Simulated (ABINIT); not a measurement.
# HfS2: electron–phonon self-energy of the band edges in ABINIT

How far do phonons shift the band edges of HfS2, and how fast does the sum over wavevectors converge?

Method: DFT PBE, scalar-relativistic, plane waves, PseudoDojo norm-conserving pseudopotentials, in ABINIT 10.8.3.

## 1. The starting structure

The structure is trigonal, space group P-3m1 (No. 164). Conventional cell: a = 3.640 Å, b = 3.640 Å, c = 6.056 Å, α = 90.00°, β = 90.00°, γ = 120.00°. Nearest to Hf lie 6 S at 2.54 Å. S has 3 Hf at 2.54 Å nearest. Farther neighbours and most contacts between anions are not listed.

## 2. Ground state

The ground state, with its potential written out for the Sternheimer part of the self-energy.

File gs.abi:

```
# ground state
tolvrs 1.0d-16
prtden 1
prtwf 1

# basis, mesh and filling
ecut 29.0
ngkpt 8 8 4
nshiftk 1
shiftk 0.0 0.0 0.0
istwfk *1
occopt 1
nband 12
nstep 100
diemac 9.0
prtebands 0
prtgsr 0

# cell and atoms
acell 6.877968486 6.877968484 11.4433546
rprim 
    1.0 0.0 0.0
    -0.5000000001 0.8660254037 0.0
    0.0 0.0 1.0
ntypat 2
znucl 72 16
natom 3
typat 1 2 2
xred 
    0.0 0.0 0.0
    0.66666667 0.33333333 0.76395205
    0.33333333 0.66666667 0.23604795
pp_dirpath "./pseudo"
pseudos "Hf.upf, S.upf"

prtpot 1
```

Run with:

```bash
$ OMP_NUM_THREADS=1 mpirun -n 8 abinit gs.abi > gs.log
```

Numbers of over 12 decimals in the logs are rounded to 6 here.

The log of the run:

```text
- input  file    -> gs.abi
- output file    -> gs.abo
- root for input  files -> gsi
- root for output files -> gso

 Symmetries : space group P-3 m 1 (#164); Bravais hP (primitive hexag.)
================================================================================
 Values of the parameters that define the memory need of the present run
     intxc =       0    ionmov =       0      iscf =       7    lmnmax =       8
     lnmax =       8     mgfft =      60  mpssoang =       4    mqgrid =    3001
[...]
0.02344    0.04688    0.04688    0.02344    0.02344
           xangst      0.0000000000E+00  0.0000000000E+00  0.0000000000E+00
[...]
xcart      0.0000000000E+00  0.0000000000E+00  0.0000000000E+00
[...]
xred      0.0000000000E+00  0.0000000000E+00  0.0000000000E+00
                       6.6666666667E-01  3.3333333333E-01  7.6395205000E-01
                       3.3333333333E-01  6.6666666667E-01  2.3604795000E-01
            znucl       72.00000   16.00000

================================================================================
[key lines of the parts left out:]
pressure_GPa:   1.7279E+00
```

Elapsed: 17 s, on 8 MPI ranks of Arm Neoverse V1, shared host; peak memory 0.09 GiB; 2.3 min of CPU time.

Numbers from this step:

```
free energy     : -2140.4538 eV
volume per atom : 23.16 Å³
pressure        : 1.728 GPa
```

Forces of up to 0.20 eV/Å remain, so this geometry is not at rest at this level. At 1.7 GPa the cell is away from the equilibrium volume of this level: left free, it would expand.

## 3. Linear response on the coarse mesh

Phonons and first-order potentials on the 4×4×2 mesh, with the field response for the long-range dipole terms.

File dfpt.abi:

```
ndtset 9

# common to the responses
getwfk_filepath "gso_WFK"
nqpt 1
kptopt 3
rfphon 1
rfatpol 1 3
rfdir 1 1 1
tolvrs 1.0d-08
prtpot 1
prtwf 0
prepgkk 0

# d/dk
qpt1 0.0 0.0 0.0
kptopt1 2
rfphon1 0
rfelfd1 2
iscf1 -3
tolvrs1 0.0
tolwfr1 1.0d-18
prtwf1 1
prtpot1 0

# zone centre: displacements and field
qpt2 0.0 0.0 0.0
kptopt2 2
rfelfd2 3
getddk2 1

# the other wavevectors
qpt3 0.25 0.0 0.0
qpt4 0.5 0.0 0.0
qpt5 0.25 0.25 0.0
qpt6 0.0 0.0 0.5
qpt7 0.25 0.0 0.5
qpt8 0.5 0.0 0.5
qpt9 0.25 0.25 0.5
getwfq_filepath3 "gso_WFK"
getwfq_filepath4 "gso_WFK"
getwfq_filepath5 "gso_WFK"
getwfq_filepath6 "gso_WFK"
getwfq_filepath7 "gso_WFK"
getwfq_filepath8 "gso_WFK"
getwfq_filepath9 "gso_WFK"

# basis, mesh and filling
ecut 29.0
ngkpt 8 8 4
nshiftk 1
shiftk 0.0 0.0 0.0
istwfk *1
occopt 1
nband 12
nstep 100
diemac 9.0
prtebands 0
prtgsr 0

# cell and atoms
acell 6.877968486 6.877968484 11.4433546
rprim 
    1.0 0.0 0.0
    -0.5000000001 0.8660254037 0.0
    0.0 0.0 1.0
ntypat 2
znucl 72 16
natom 3
typat 1 2 2
xred 
    0.0 0.0 0.0
    0.66666667 0.33333333 0.76395205
    0.33333333 0.66666667 0.23604795
pp_dirpath "./pseudo"
pseudos "Hf.upf, S.upf"
```

Run with:

```bash
$ OMP_NUM_THREADS=1 mpirun -n 8 abinit dfpt.abi > dfpt.log
```

The log of the run:

```text
- input  file    -> dfpt.abi
- output file    -> dfpt.abo
- root for input  files -> dfpti
- root for output files -> dfpto

 DATASET    1 : space group P-3 m 1 (#164); Bravais hP (primitive hexag.)
================================================================================
 Values of the parameters that define the memory need for DATASET  1 (RF).
     intxc =       0      iscf =      -3    lmnmax =       8     lnmax =       8
     mgfft =      60  mpssoang =       4    mqgrid =    3001     natom =       3
[...]
[...]
                       outvars : Printing only first  50 k-points.
           xangst      0.0000000000E+00  0.0000000000E+00  0.0000000000E+00
[...]
xcart      0.0000000000E+00  0.0000000000E+00  0.0000000000E+00
[...]
xred      0.0000000000E+00  0.0000000000E+00  0.0000000000E+00
                       6.6666666667E-01  3.3333333333E-01  7.6395205000E-01
                       3.3333333333E-01  6.6666666667E-01  2.3604795000E-01
            znucl       72.00000   16.00000

================================================================================
```

Elapsed: 42 min, on 8 MPI ranks; peak memory 0.18 GiB.

ε∞:

```
10.11  0.00  0.00
 0.00 10.11  0.00
 0.00  0.00  4.54
```

The principal values of the ε∞ are 4.54, 10.11 and 10.11.

## 4. Bands for the sum, k-mesh 4×4×2

The sum over wavevectors needs wavefunctions at k + q, with a few empty bands.

File nscf4_22.abi:

```
# bands on the mesh of the sum
iscf -2
getden_filepath "gso_DEN"
tolwfr 1.0d-16
nbdbuf 4
prtwf 1

# basis, mesh and filling
ecut 29.0
ngkpt 4 4 2
nshiftk 1
shiftk 0.0 0.0 0.0
istwfk *1
occopt 1
nband 26
nstep 100
diemac 9.0
prtebands 0
prtgsr 0

# cell and atoms
acell 6.877968486 6.877968484 11.4433546
rprim 
    1.0 0.0 0.0
    -0.5000000001 0.8660254037 0.0
    0.0 0.0 1.0
ntypat 2
znucl 72 16
natom 3
typat 1 2 2
xred 
    0.0 0.0 0.0
    0.66666667 0.33333333 0.76395205
    0.33333333 0.66666667 0.23604795
pp_dirpath "./pseudo"
pseudos "Hf.upf, S.upf"
```

Run with:

```bash
$ OMP_NUM_THREADS=1 mpirun -n 8 abinit nscf4_22.abi > nscf4_22.log
```

The log of the run:

```text
- input  file    -> nscf4_22.abi
- output file    -> nscf4_22.abo
- root for input  files -> nscf4_22i
- root for output files -> nscf4_22o

 Symmetries : space group P-3 m 1 (#164); Bravais hP (primitive hexag.)
================================================================================
 Values of the parameters that define the memory need of the present run
     intxc =       0    ionmov =       0      iscf =      -2    lmnmax =       8
     lnmax =       8     mgfft =      60  mpssoang =       4    mqgrid =    3001
[...]
wtk        0.03125    0.18750    0.09375    0.18750    0.03125    0.18750
                         0.09375    0.18750
           xangst      0.0000000000E+00  0.0000000000E+00  0.0000000000E+00
[...]
xcart      0.0000000000E+00  0.0000000000E+00  0.0000000000E+00
[...]
xred      0.0000000000E+00  0.0000000000E+00  0.0000000000E+00
                       6.6666666667E-01  3.3333333333E-01  7.6395205000E-01
                       3.3333333333E-01  6.6666666667E-01  2.3604795000E-01
            znucl       72.00000   16.00000

================================================================================
```

Run time: 5.9 s. Hardware: 8 MPI ranks; peak memory 0.07 GiB.

This step gave:

| Quantity | Value |
| --- | --- |
| gap on the mesh of this run | 1.244 eV |

## 5. The electron–phonon self-energy, k-mesh 4×4×2, fine mesh 4×4×2

The Fan–Migdal and Debye–Waller terms at the band edges. High empty bands enter by the Sternheimer equation, and the divergence of polar coupling at the zone centre is integrated analytically.

File eph_q4.abi:

```
# electron-phonon self-energy
optdriver 7
eph_task 4
getddb_filepath "merged_DDB"
getdvdb_filepath "merged_DVDB"
getwfk_filepath "nscf4_22o_WFK"
getpot_filepath "gso_POT"
ddb_ngqpt 4 4 2
eph_ngqpt_fine 4 4 2
eph_stern 1
eph_intmeth 1
zcut 0.01 eV
tmesh 0.0 100.0 9
gw_qprange 0
symsigma 1
eph_frohl_ntheta 12
nfreqsp 241
freqspmax 2.4 eV
prtphdos 0
mixprec 1
boxcutmin 1.1
tolwfr 1.0d-14

# basis, mesh and filling
ecut 29.0
ngkpt 4 4 2
nshiftk 1
shiftk 0.0 0.0 0.0
istwfk *1
occopt 1
nband 22
nstep 100
diemac 9.0
prtebands 0
prtgsr 0

# cell and atoms
acell 6.877968486 6.877968484 11.4433546
rprim 
    1.0 0.0 0.0
    -0.5000000001 0.8660254037 0.0
    0.0 0.0 1.0
ntypat 2
znucl 72 16
natom 3
typat 1 2 2
xred 
    0.0 0.0 0.0
    0.66666667 0.33333333 0.76395205
    0.33333333 0.66666667 0.23604795
pp_dirpath "./pseudo"
pseudos "Hf.upf, S.upf"
```

File mrgddb.in:

```
merged_DDB
merged
8
dfpto_DS2_DDB
dfpto_DS3_DDB
dfpto_DS4_DDB
dfpto_DS5_DDB
dfpto_DS6_DDB
dfpto_DS7_DDB
dfpto_DS8_DDB
dfpto_DS9_DDB
```

File mrgdv.in:

```
merged_DVDB
merged
40
dfpto_DS2_POT1
dfpto_DS2_POT3
dfpto_DS2_POT4
dfpto_DS2_POT6
dfpto_DS3_POT1
dfpto_DS3_POT2
dfpto_DS3_POT3
dfpto_DS3_POT4
dfpto_DS3_POT5
dfpto_DS3_POT6
dfpto_DS4_POT1
dfpto_DS4_POT2
dfpto_DS4_POT3
dfpto_DS4_POT4
dfpto_DS4_POT5
dfpto_DS4_POT6
dfpto_DS5_POT1
dfpto_DS5_POT3
dfpto_DS5_POT4
dfpto_DS5_POT6
dfpto_DS6_POT1
dfpto_DS6_POT3
dfpto_DS6_POT4
dfpto_DS6_POT6
dfpto_DS7_POT1
dfpto_DS7_POT2
dfpto_DS7_POT3
dfpto_DS7_POT4
dfpto_DS7_POT5
dfpto_DS7_POT6
dfpto_DS8_POT1
dfpto_DS8_POT2
dfpto_DS8_POT3
dfpto_DS8_POT4
dfpto_DS8_POT5
dfpto_DS8_POT6
dfpto_DS9_POT1
dfpto_DS9_POT3
dfpto_DS9_POT4
dfpto_DS9_POT6
```

Run with:

```bash
$ OMP_NUM_THREADS=1 mpirun -n 8 abinit eph_q4.abi > eph_q4.log
```

The log of the run:

```text
- input  file    -> eph_q4.abi
- output file    -> eph_q4.abo
- root for input  files -> eph_q4i
- root for output files -> eph_q4o

 Symmetries : space group P-3 m 1 (#164); Bravais hP (primitive hexag.)
================================================================================
 Values of the parameters that define the memory need of the present run
     intxc =       0    ionmov =       0      iscf =       7    lmnmax =       8
     lnmax =       8     mgfft =      32  mpssoang =       4    mqgrid =    3001
[...]
tmesh      0.00000000E+00  1.00000000E+02  9.00000000E+00
            typat      1  2  2
           xangst      0.0000000000E+00  0.0000000000E+00  0.0000000000E+00
[...]
xcart      0.0000000000E+00  0.0000000000E+00  0.0000000000E+00
[...]
xred      0.0000000000E+00  0.0000000000E+00  0.0000000000E+00
                       6.6666666667E-01  3.3333333333E-01  7.6395205000E-01
                       3.3333333333E-01  6.6666666667E-01  2.3604795000E-01
             zcut      3.67493222E-04 Hartree
            znucl       72.00000   16.00000

================================================================================
```

It took 7.2 s on 8 MPI ranks; peak memory 0.09 GiB; 57 s of CPU time.

Bands 1 to 12 are filled; E_QP and Z are left blank where the level sits near a pole and the linearised equation fails. Self energy, by row:

```csv
T (K),k1,k2,k3,band,E_KS (eV),E_QP (eV),E_QP - E_KS (eV),Re Sigma(E_KS) (eV),Im Sigma(E_KS) (eV),Z,Fan-Migdal (eV),Debye-Waller (eV)
0,0,0,0,11,4.357,4.471,0.114,0.124,0,0.918,-0.224,0.347
0,0,0,0,12,4.357,4.471,0.114,0.124,0,0.918,-0.224,0.347
0,0,0,0,13,6.444,-,-,-0.112,-0.01,-,-0.229,0.117
0,0,0,0,14,6.444,-,-,-0.112,-0.01,-,-0.229,0.117
300,0,0,0,11,4.357,4.466,0.109,0.131,-0.002,0.834,-1.322,1.453
300,0,0,0,12,4.357,4.466,0.109,0.131,-0.002,0.834,-1.322,1.453
300,0,0,0,13,6.444,-,-,-0.092,-0.015,-,-1.008,0.916
300,0,0,0,14,6.444,-,-,-0.092,-0.015,-,-1.008,0.916
600,0,0,0,11,4.357,4.463,0.105,0.144,-0.004,0.731,-2.677,2.821
600,0,0,0,12,4.357,4.463,0.105,0.144,-0.004,0.731,-2.677,2.821
600,0,0,0,13,6.444,-,-,-0.07,-0.024,-,-1.89,1.819
600,0,0,0,14,6.444,-,-,-0.07,-0.024,-,-1.89,1.819
0,0.5,0,0.5,12,3.495,3.594,0.099,0.134,-0.003,0.737,-0.171,0.306
0,0.5,0,0.5,13,5.602,5.507,-0.095,-0.12,-0.002,0.79,-0.239,0.118
300,0.5,0,0.5,12,3.495,-,-,0.187,-0.012,-,-1.117,1.304
300,0.5,0,0.5,13,5.602,5.537,-0.064,-0.097,-0.004,0.66,-0.788,0.69
600,0.5,0,0.5,12,3.495,-,-,0.257,-0.025,-,-2.277,2.534
600,0.5,0,0.5,13,5.602,5.563,-0.039,-0.075,-0.008,0.512,-1.434,1.359
```

Non-adiabatic Allen-Heine-Cardona theory, fixed cell. Table of shift of the fundamental gap, on the mass shell by temperature:

| temperature (K) | shift of the fundamental gap, on the mass shell (meV) |
| --- | --- |
| 0 | -244 |
| 100 | -239 |
| 200 | -232 |
| 300 | -228 |
| 400 | -225 |
| 500 | -222 |
| 600 | -219 |
| 700 | -217 |
| 800 | -214 |

## 6. Self-energy, k-mesh 8×8×4, fine mesh 8×8×4

A denser mesh for the sum, with the potentials interpolated from the coarse one.

eph_q8.abi, as its differences from eph_q4.abi of step 5:

```diff
@@ -5,6 +5,6 @@
 getdvdb_filepath "merged_DVDB"
-getwfk_filepath "nscf4_22o_WFK"
+getwfk_filepath "nscf8_22o_WFK"
 getpot_filepath "gso_POT"
 ddb_ngqpt 4 4 2
-eph_ngqpt_fine 4 4 2
+eph_ngqpt_fine 8 8 4
 eph_stern 1
@@ -25,3 +25,3 @@
 ecut 29.0
-ngkpt 4 4 2
+ngkpt 8 8 4
 nshiftk 1
```

Run with:

```bash
$ OMP_NUM_THREADS=1 mpirun -n 8 abinit eph_q8.abi > eph_q8.log
```

The log of the run:

```text
- input  file    -> eph_q8.abi
- output file    -> eph_q8.abo
- root for input  files -> eph_q8i
- root for output files -> eph_q8o

 Symmetries : space group P-3 m 1 (#164); Bravais hP (primitive hexag.)
================================================================================
 Values of the parameters that define the memory need of the present run
     intxc =       0    ionmov =       0      iscf =       7    lmnmax =       8
     lnmax =       8     mgfft =      32  mpssoang =       4    mqgrid =    3001
[...]
tmesh      0.00000000E+00  1.00000000E+02  9.00000000E+00
            typat      1  2  2
           xangst      0.0000000000E+00  0.0000000000E+00  0.0000000000E+00
[...]
xcart      0.0000000000E+00  0.0000000000E+00  0.0000000000E+00
[...]
xred      0.0000000000E+00  0.0000000000E+00  0.0000000000E+00
                       6.6666666667E-01  3.3333333333E-01  7.6395205000E-01
                       3.3333333333E-01  6.6666666667E-01  2.3604795000E-01
             zcut      3.67493222E-04 Hartree
            znucl       72.00000   16.00000

================================================================================
```

Run time: 37 s. Hardware: 8 MPI ranks; peak memory 0.12 GiB; 5 min of CPU time.

Bands 1 to 12 are filled; E_QP and Z are left blank where the level sits near a pole and the linearised equation fails. Self energy, by row:

```csv
T (K),k1,k2,k3,band,E_KS (eV),E_QP (eV),E_QP - E_KS (eV),Re Sigma(E_KS) (eV),Im Sigma(E_KS) (eV),Z,Fan-Migdal (eV),Debye-Waller (eV)
0,0.125,0,0,12,4.394,4.458,0.064,0.091,-0.007,0.701,-0.254,0.345
0,0.125,0,0,13,6.442,-,-,-0.085,-0.097,-,-0.218,0.133
300,0.125,0,0,12,4.394,4.454,0.059,0.106,-0.02,0.559,-1.46,1.566
300,0.125,0,0,13,6.442,-,-,-0.052,-0.191,-,-0.95,0.898
600,0.125,0,0,12,4.394,-,-,0.136,-0.04,-,-2.913,3.049
600,0.125,0,0,13,6.442,-,-,-0.014,-0.334,-,-1.79,1.775
0,0.5,0,0.5,12,3.495,3.549,0.054,0.081,-0.006,0.671,-0.234,0.315
0,0.5,0,0.5,13,5.602,5.539,-0.063,-0.07,-0.001,0.892,-0.191,0.121
300,0.5,0,0.5,12,3.495,-,-,0.122,-0.047,-,-1.351,1.474
300,0.5,0,0.5,13,5.602,5.551,-0.051,-0.068,-0.003,0.745,-0.781,0.713
600,0.5,0,0.5,12,3.495,-,-,0.176,-0.108,-,-2.698,2.874
600,0.5,0,0.5,13,5.602,5.557,-0.045,-0.076,-0.007,0.59,-1.48,1.403
0,-0.25,0,0.25,12,4.072,4.139,0.067,0.087,-0.004,0.77,-0.248,0.335
0,-0.25,0,0.25,13,6.043,5.979,-0.064,-0.086,-0.006,0.743,-0.201,0.115
300,-0.25,0,0.25,12,4.072,-,-,0.131,-0.017,-,-1.411,1.542
300,-0.25,0,0.25,13,6.043,5.983,-0.061,-0.11,-0.017,0.551,-0.836,0.726
600,-0.25,0,0.25,12,4.072,-,-,0.199,-0.036,-,-2.805,3.004
600,-0.25,0,0.25,13,6.043,-,-,-0.153,-0.034,-,-1.586,1.433
```

Non-adiabatic Allen-Heine-Cardona theory, fixed cell. Shift of the fundamental gap, on the mass shell against temperature:

```
temperature (K)  shift of the fundamental gap, on the mass shell (meV)
              0                                                   -161
            100                                                   -159
            200                                                   -164
            300                                                   -174
            400                                                   -186
            500                                                   -199
            600                                                   -212
            700                                                   -226
            800                                                   -240
```

On the mass shell the zero-point shift moves by +83 meV from the mesh before. The band edge has moved to another point of the mesh, so part of the change comes from another state.

(Part 1 of 3 ends here.)

[Launcher and loader lines and one remark on files are left out of these logs.]

[Logs are printed without paths, hosts, clocks, repeated set-up lines and the standing remarks that a program may print on its own settings, such as how far it seeks lower states.]

[Hosts, paths, dates, database ids (printed as entryN), source tags and the programs' standing remarks are cut or masked in the printed files.]
